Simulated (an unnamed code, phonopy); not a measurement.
# How KI (Fm-3m) expands on warming, part 3 of 5

How much does KI expand with temperature?

Measurements to reproduce:
- volume expansion coefficient 113.7 1e-6/K near room temperature (given in “Descriptors for thermal expansion in solids”, 2017, arXiv:1701.03966)

unnamed code; DFT LDA, scalar-relativistic, plane waves, PAW.

So far. Step 2 (A first coarse run): The start is under -1.3 GPa at this level and looks like an insulator or semiconductor on this mesh. Step 5 (Tight relaxation): The residual pressure is 2.0e-4 GPa, small enough for phonons.

## 6. The quasi-harmonic study, cutoff 487.2 eV, k-mesh 8×8×8

The study relaxes the crystal at several strains, solves the phonons on some of them and minimises the free energy at each temperature (static energy, vibrations, the electrons in a metal, and PV under a set pressure); the q-mesh sets how far the force constants reach.

The input, input.yaml:

```yaml
crystal:
  lattice:
    - [0.0, 3.4087162881, 3.4087162881]
    - [3.4087162881, 0.0, 3.4087162881]
    - [3.4087162881, 3.4087162881, 0.0]
  atoms:
    - { symbol: K, position: [0.0, 0.0, 0.0] }
    - { symbol: I, position: [0.5, 0.5, 0.5] }
kpoints:
  mp_grid: { grid: [8, 8, 8] }
hamiltonian:
  xc: lda
scf:
  occupations: { method: fixed }
output:
  eigenvalues: true
phonons:
  method: dfpt
  qmesh: [1, 1, 1]
  temperatures: { t_max: 500.0, t_step: 25 }
  thermal_expansion: {}
```

Command:

```
$ dft run input.yaml --threads 4 --pin off --max-ram 16384MiB --backend cpu --events-out ev --progress --plain --runs-dir out
```

Numbers of over 12 decimals in the logs are rounded to 6 here.

Output:

```text
[...]
Crystal: 2 atoms, lattice volume = 79.214 Å³
Basis set: ecut = 487.2 eV, 1917 PW (Γ), exchange–correlation on 72×72×72 points (8 copies of the dense FFT grid, shifted against one another)
Bands: 17, of which v1, the nominal top of the filled ones, is band 13 counted from 1 (12 counted from 0)
Symmetry: 48 space group operations
[...]
k-points: 29 of 512
[...]
SCF iter   1: F=—  HF=-8855.101578 eV  |F-HF|=—  |Δ(HF+E_count)|=         —  Δρ=4.76e-3  dr2=8.34e-3  ethr=1.77e-3  ⟨swp⟩=5.3  Hψ=2345  notcnv=0  defer=55
[...]
SCF iter   8: F=-8855.098602 eV  HF=-8855.098602 eV  |F-HF|=0.00e0  |Δ(HF+E_count)|=  4.73e-11  Δρ=3.18e-8  dr2=3.48e-13  ethr=1.00e-12  ⟨swp⟩=9.3  Hψ=3100  notcnv=0
SCF 1 converged in 8 iterations: F = -8855.098602 eV  dr2 = 3.48e-13
[...]
relax step   1: F+E_penalty+E_count = -8855.09860194 eV  Δ(F+E_penalty+E_count) = +0.000e0 eV  max|allowed force component| = 4.096e-29 eV/Å  Δτ_max = 0.0000 Å  (8 SCF iters, accepted)
SCF converged after 8 iterations
Free energy (F): -8855.098602 eV
[...]
Internal energy: -8855.098602 eV  (E = F + TS)
E sigma→0 (E₀):  -8855.098602 eV
Fermi energy:    2.900621 eV
[...]
--- Stress (GPa, compression-positive) ---
        0.000366       0.000000      -0.000000
        0.000000       0.000366      -0.000000
       -0.000000       0.000000       0.000366
  P = ⅓ Tr σ = 0.0004 GPa (0.004 kbar)
--- Band table (eV; the first three rows and the last of 29) ---
  k-point 0: bands = [... 9 lower, -7.8941, 2.9006, 2.9006, 2.9006, 6.7699, 9.1378, 9.1378, 9.1378]
  k-point 1: bands = [... 9 lower, -7.8060, 2.5659, 2.8261, 2.8261, 7.2129, 9.0718, 9.3260, 9.3260]
  k-point 2: bands = [... 9 lower, -7.6221, 1.9346, 2.6581, 2.6581, 7.9128, 9.3648, 9.8225, 9.8225]
  k-point 28: bands = [... 9 lower, -7.5695, 2.0063, 2.0063, 2.1291, 9.1789, 9.1789, 9.5837, 11.2369]
── thermal expansion: 3 new cells, 3 in all ──
thermal expansion: relaxation of cell 2
thermal expansion: relaxation of cell 3
── thermal expansion: 2 new cells, 5 in all ──
thermal expansion: relaxation of cell 4
thermal expansion: lower-state search of cell 4
thermal expansion: phonons of cell 4
thermal expansion: relaxation of cell 5
thermal expansion: phonons of cell 5
── thermal expansion: 8 new cells, 13 in all ──
thermal expansion: relaxation of cell 6
thermal expansion: relaxation of cell 7
thermal expansion: relaxation of cell 8
thermal expansion: relaxation of cell 9
thermal expansion: relaxation of cell 10
thermal expansion: relaxation of cell 11
thermal expansion: relaxation of cell 12
thermal expansion: relaxation of cell 13
thermal expansion: phonons of cell 6
thermal expansion: phonons of cell 7
thermal expansion: phonons of cell 8
thermal expansion: phonons of cell 9
thermal expansion: phonons of cell 10
WARN: thermal expansion: narrow_supercell: the supercell is narrow for a crystal that has a band gap and may be polar, so the expansion can be far off: type phonons.supercell or phonons.qmesh [2, 2, 2] or more in a new run
WARN: thermal expansion: phonon_interpolation_lacks_dipole_term in the phonons of 7 cells: 4, 5, 6, 7, 8, 9, 10
--- Relaxed structure (1 steps of the walk, 1 accepted, 0 SCFs on fresh bases) ---
  F+E_penalty+E_count = -8855.09860194 eV   max|allowed force component| = 4.096e-29 eV/Å
  atoms:
    - { symbol: K, position: [0.0, 0.0, 0.0] }
    - { symbol: I, position: [0.5, 0.5, 0.5] }
--- Thermal expansion: 13 cells in 3 rounds, 0 GPa ---
  no lower state was reached at cell 4
  without vibrations: a 4.82070, b 4.82070, c 4.82070 Å, V 79.2164 Å³, B 16.01 GPa
  at 0 K: a 4.83390, b 4.83390, c 4.83390 Å, V 79.8689 Å³, B 15.57 GPa
  zero-point expansion: a +0.274, b +0.274, c +0.274, V +0.824 %
      T/K        a/Å        b/Å        c/Å       V/Å³ | expansion of a, b, c, V (1e-6/K)   | that of V in the mean from 25 °C | C_P, C_V (J/mol K of the cell) | B_T, B_S (GPa)
     0.00    4.83390    4.83390    4.83390    79.8689 |    0.00    0.00    0.00    0.00 |  148.15 |     0.000     0.000 |    15.57    15.57
    50.00    4.83787    4.83787    4.83787    80.0657 |   35.84   35.84   35.84  107.52 |  168.51 |    34.589    34.164 |    15.25    15.44
   100.00    4.84856    4.84856    4.84856    80.5978 |   49.69   49.69   49.69  149.08 |  178.90 |    46.640    45.067 |    14.58    15.09
   150.00    4.86141    4.86141    4.86141    81.2402 |   55.74   55.74   55.74  167.21 |  187.39 |    50.561    47.718 |    13.85    14.68
   200.00    4.87558    4.87558    4.87558    81.9528 |   60.68   60.68   60.68  182.04 |  195.96 |    52.973    48.694 |    13.08    14.23
   250.00    4.89102    4.89102    4.89102    82.7339 |   65.91   65.91   65.91  197.73 |  205.30 |    55.122    49.150 |    12.26    13.75
   298.15    4.90724    4.90724    4.90724    83.5599 |   71.83   71.83   71.83  215.50 |       - |    57.346    49.390 |    11.42    13.26
   325.00    4.91697    4.91697    4.91697    84.0577 |   75.74   75.74   75.74  227.21 |  221.88 |    58.751    49.479 |    10.92    12.96
   375.00    4.93668    4.93668    4.93668    85.0727 |   84.74   84.74   84.74  254.22 |  235.58 |    61.906    49.596 |     9.91    12.37
   425.00    4.95911    4.95911    4.95911    86.2374 |   97.37   97.37   97.37  292.11 |  252.61 |    66.228    49.674 |     8.79    11.72
   475.00    4.98555    4.98555    4.98555    87.6244 |  117.01  117.01  117.01  351.04 |  275.04 |    72.853    49.729 |     7.49    10.97
   500.00    5.00104    5.00104    5.00104    88.4436 |  131.96  131.96  131.96  395.88 |  289.55 |    77.864    49.751 |     6.74    10.54
  the static fit leaves 0.001 meV an atom of the energies and, of the stresses, 0.000 GPa of each cell's largest along a strain (root mean squares over the cells), whose Pulay part it has at -0.006 GPa
  vibrations' free energy: its fit leaves 0.0002 meV an atom at the most
  the electrons' free energy at temperature is not in it: every band gap is over 0.52 eV
  free energies summed between the sampled wave vectors
  estimated error of the fitted expansion in any direction: up to 1.087e-6/K, at 500 K (an estimate, not a bound: it was exceeded on models of known expansion)
  by sums over the sampled wave vectors an expansion of the volume parts by up to 296.38e-6/K
  by a static energy of one degree less an expansion of the volume parts by up to 2.96e-6/K
  the FFT grids of the static calculations differ: 36 × 36 × 36, 40 × 40 × 40
  band gaps on the cells' k-points are 3.523 to 3.950 eV
  narrow_supercell: the supercell is narrow for a crystal that has a band gap and may be polar, so the expansion can be far off: type phonons.supercell or phonons.qmesh [2, 2, 2] or more in a new run
  phonon_interpolation_lacks_dipole_term in the phonons of 7 cells: 4, 5, 6, 7, 8, 9, 10
```

It took 56 s on 4 threads of Intel Xeon Platinum 8488C (Sapphire Rapids), shared host; peak memory 0.71 GiB.

Numbers from this step:

| Item | Value |
| --- | --- |
| pressure | 3.66e-4 GPa |
| volume expansion coefficient at 298 K | 215.5 1e-6/K |
| C_P at 298 K | 28.67 J/mol-atom/K |
| entropy at 298 K | 55.11 J/mol-atom/K |
| isothermal bulk modulus at 298 K | 11.42 GPa |
| Grüneisen parameter at 298 K | 2.507 |
| volume at 298 K | 41.78 Å³/atom |
| principal linear expansion coefficients at 298 K | 71.83, 71.83, 71.83 1e-6/K |

Strained cells of the study; zero-point energy where phonons were solved; the pressures are stresses at a fixed cutoff and can carry an offset from the finite basis. Expansion cells, by row:

```tsv
cell	|a| (Å)	|b| (Å)	|c| (Å)	V (Å³/atom)	E - E_lowest (meV/atom)	pressure, compression positive (GPa)	gap (eV)	zero-point energy (meV/atom)
1	4.821	4.821	4.821	39.61	0.002	-0.006	3.869	-
2	4.859	4.859	4.859	40.57	1.103	-0.366	3.807	-
3	4.782	4.782	4.782	38.67	1.162	0.401	3.934	-
4	4.821	4.821	4.821	39.62	0	-0.01	3.868	14.18
5	4.845	4.845	4.845	40.22	0.454	-0.241	3.829	13.7
6	4.86	4.86	4.86	40.59	1.157	-0.374	3.805	13.4
7	4.899	4.899	4.899	41.58	4.458	-0.695	3.744	12.64
8	4.939	4.939	4.939	42.6	9.757	-0.978	3.686	11.89
9	4.979	4.979	4.979	43.64	16.9	-1.224	3.629	11.14
10	5.019	5.019	5.019	44.71	25.76	-1.439	3.575	10.4
11	4.773	4.773	4.773	38.45	1.792	0.505	3.95	-
12	4.797	4.797	4.797	39.03	0.433	0.238	3.909	-
13	5.059	5.059	5.059	45.79	36.08	-1.622	3.523	-
```

Quasi-harmonic; a, b, c are the run's own cell vectors. Expansion, by row:

```tsv
T (K)	a (Å)	b (Å)	c (Å)	alpha (deg)	beta (deg)	gamma (deg)	cell volume (Å³/cell)	alpha_a (1e-6/K)	alpha_b (1e-6/K)	alpha_c (1e-6/K)	alpha_V (1e-6/K)	C_P (J/mol-atom/K)	C_V (J/mol-atom/K)	S (J/mol-atom/K)	B_T (GPa)	B_S (GPa)	Grueneisen	extrapolation	fit error (1e-6/K)
0	4.834	4.834	4.834	60	60	60	79.87	0	0	0	0	0	0	0	15.57	15.57	-	0	0
25	4.835	4.835	4.835	60	60	60	79.9	16.64	16.64	16.64	49.93	8.101	8.078	3.66	15.5	15.55	2.305	0	0.01
50	4.838	4.838	4.838	60	60	60	80.07	35.84	35.84	35.84	107.5	17.3	17.08	12.48	15.25	15.44	2.314	0	0.02
75	4.843	4.843	4.843	60	60	60	80.31	44.82	44.82	44.82	134.5	21.35	20.86	20.37	14.93	15.28	2.326	0	0.02
100	4.849	4.849	4.849	60	60	60	80.6	49.69	49.69	49.69	149.1	23.32	22.53	26.82	14.58	15.09	2.341	0	0.02
125	4.855	4.855	4.855	60	60	60	80.91	53.02	53.02	53.02	159.1	24.48	23.38	32.15	14.22	14.89	2.357	0	0.03
150	4.861	4.861	4.861	60	60	60	81.24	55.74	55.74	55.74	167.2	25.28	23.86	36.69	13.85	14.68	2.375	0	0.04
175	4.868	4.868	4.868	60	60	60	81.59	58.23	58.23	58.23	174.7	25.92	24.15	40.64	13.47	14.46	2.394	0	0.05
200	4.876	4.876	4.876	60	60	60	81.95	60.68	60.68	60.68	182	26.49	24.35	44.13	13.08	14.23	2.414	0	0.07
225	4.883	4.883	4.883	60	60	60	82.33	63.21	63.21	63.21	189.6	27.02	24.48	47.29	12.68	14	2.435	0	0.09
250	4.891	4.891	4.891	60	60	60	82.73	65.91	65.91	65.91	197.7	27.56	24.57	50.16	12.26	13.75	2.458	0	0.1
275	4.899	4.899	4.899	60	60	60	83.15	68.84	68.84	68.84	206.5	28.12	24.64	52.81	11.83	13.5	2.483	0	0.12
298.1	4.907	4.907	4.907	60	60	60	83.56	71.83	71.83	71.83	215.5	28.67	24.7	55.11	11.42	13.26	2.507	0	0.13
300	4.908	4.908	4.908	60	60	60	83.59	72.09	72.09	72.09	216.3	28.72	24.7	55.29	11.38	13.24	2.509	0	0.13
325	4.917	4.917	4.917	60	60	60	84.06	75.74	75.74	75.74	227.2	29.38	24.74	57.61	10.92	12.96	2.538	0	0.14
350	4.927	4.927	4.927	60	60	60	84.55	79.9	79.9	79.9	239.7	30.11	24.77	59.81	10.43	12.68	2.569	0	0.15
375	4.937	4.937	4.937	60	60	60	85.07	84.74	84.74	84.74	254.2	30.95	24.8	61.92	9.91	12.37	2.604	0	0.18
400	4.947	4.947	4.947	60	60	60	85.63	90.46	90.46	90.46	271.4	31.94	24.82	63.95	9.37	12.06	2.642	0	0.21
425	4.959	4.959	4.959	60	60	60	86.24	97.37	97.37	97.37	292.1	33.11	24.84	65.92	8.79	11.72	2.684	0	0.24
450	4.972	4.972	4.972	60	60	60	86.9	106	106	106	317.9	34.57	24.85	67.85	8.17	11.36	2.733	0	0.21
475	4.986	4.986	4.986	60	60	60	87.62	117	117	117	351	36.43	24.86	69.77	7.49	10.97	2.789	0	0.18
500	5.001	5.001	5.001	60	60	60	88.44	132	132	132	395.9	38.93	24.88	71.69	6.74	10.54	2.855	0	1.09
```

The expansion coefficient by temperature; values in 1e-6/K:

```tsv
temperature (K)	volume	principal 1
0	0	0
25	49.9	16.6
50	108	35.8
75	134	44.8
100	149	49.7
125	159	53.0
150	167	55.7
175	175	58.2
200	182	60.7
225	190	63.2
250	198	65.9
275	207	68.8
298	216	71.8
300	216	72.1
325	227	75.7
350	240	79.9
375	254	84.7
400	271	90.5
425	292	97.4
450	318	106
475	351	117
500	396	132
```

At 298 K the volume expansion is 216 × 10⁻⁶/K and B_T is 11.4 GPa. The log warns that this q-mesh is too narrow, so the figure can be far off. The program raised the cutoff to 487.2 eV by itself: with no cutoff typed, the study takes about 1.16 times the default for its relaxations and scales it with the volume for the phonons.

## 7. Quasi-harmonic fit by phonopy

This step: DFT LDA, scalar-relativistic, plane waves, PAW (phonopy 4.10.0).

Numbers from this step:

| Item | Value |
| --- | --- |
| volume expansion coefficient at 300 K | 217.3 1e-6/K |
| isothermal bulk modulus at 300 K | 11.34 GPa |
| C_P at 300 K | 28.76 J/mol-atom/K |
| Grüneisen parameter at 300 K | 2.511 |

Table of energy (each curve on its own zero) by volume; values in meV/atom:

```tsv
volume (Å³/atom)	static	F at 0 K	F at 300 K	F at 500 K
39.62	0	1.7	10.4	17.3
40.22	0.45	1.67	8.19	13.3
40.59	1.16	2.08	7.19	11.2
41.58	4.46	4.62	5.9	6.85
42.60	9.76	9.17	6.38	4.17
43.64	16.9	15.6	8.45	2.91
44.71	25.8	23.7	11.9	2.85
```

Phonopy-qha, vinet fit of F(V) at each temperature. Qha vinet, by row:

```tsv
T (K)	fitted volume (Å³/atom)	alpha_V (1e-6/K)	B_T (GPa)	C_P (J/mol-atom/K)	Grueneisen
75	40.16	132.6	14.93	21.43	2.293
100	40.3	148.3	14.59	23.44	2.329
125	40.45	158.6	14.23	24.58	2.352
150	40.62	166.9	13.86	25.36	2.371
175	40.79	174.4	13.48	25.98	2.391
200	40.98	181.9	13.08	26.54	2.412
225	41.17	189.7	12.67	27.07	2.434
250	41.37	198.1	12.24	27.6	2.457
275	41.58	207.2	11.8	28.16	2.483
300	41.8	217.3	11.34	28.76	2.511
325	42.03	228.7	10.86	29.43	2.542
350	42.28	241.5	10.37	30.17	2.575
375	42.54	256.3	9.86	31.02	2.611
400	42.82	273.4	9.33	32.01	2.652
425	43.13	293.5	8.78	33.18	2.696
450	43.45	317.4	8.21	34.57	2.745
475	43.82	346.3	7.62	36.27	2.8
```

The volume expansion coefficient by temperature; values in 1e-6/K:

```tsv
temperature (K)	phonopy-qha, Vinet	unnamed code's own study
75	133	134
100	148	149
125	159	159
150	167	167
175	174	175
200	182	182
225	190	190
250	198	198
275	207	207
300	217	216
325	229	227
350	242	240
375	256	254
400	273	271
425	294	292
450	317	318
475	346	351
```

The fit gives a volume expansion of 217 × 10⁻⁶/K at 300 K, against 216 at 298 K from the study itself, whose static fit uses more cells.

(Continued in part 4 of 5.)

[Logs are printed without paths, hosts, clocks, repeated set-up lines and the standing remarks that a program may print on its own settings, such as how far it seeks lower states.]

[Hosts, paths, dates, database ids (printed as entryN), source tags and the programs' standing remarks are cut or masked in the printed files.]

[A step with changed settings may run another functional than the one named; its input shows which.]
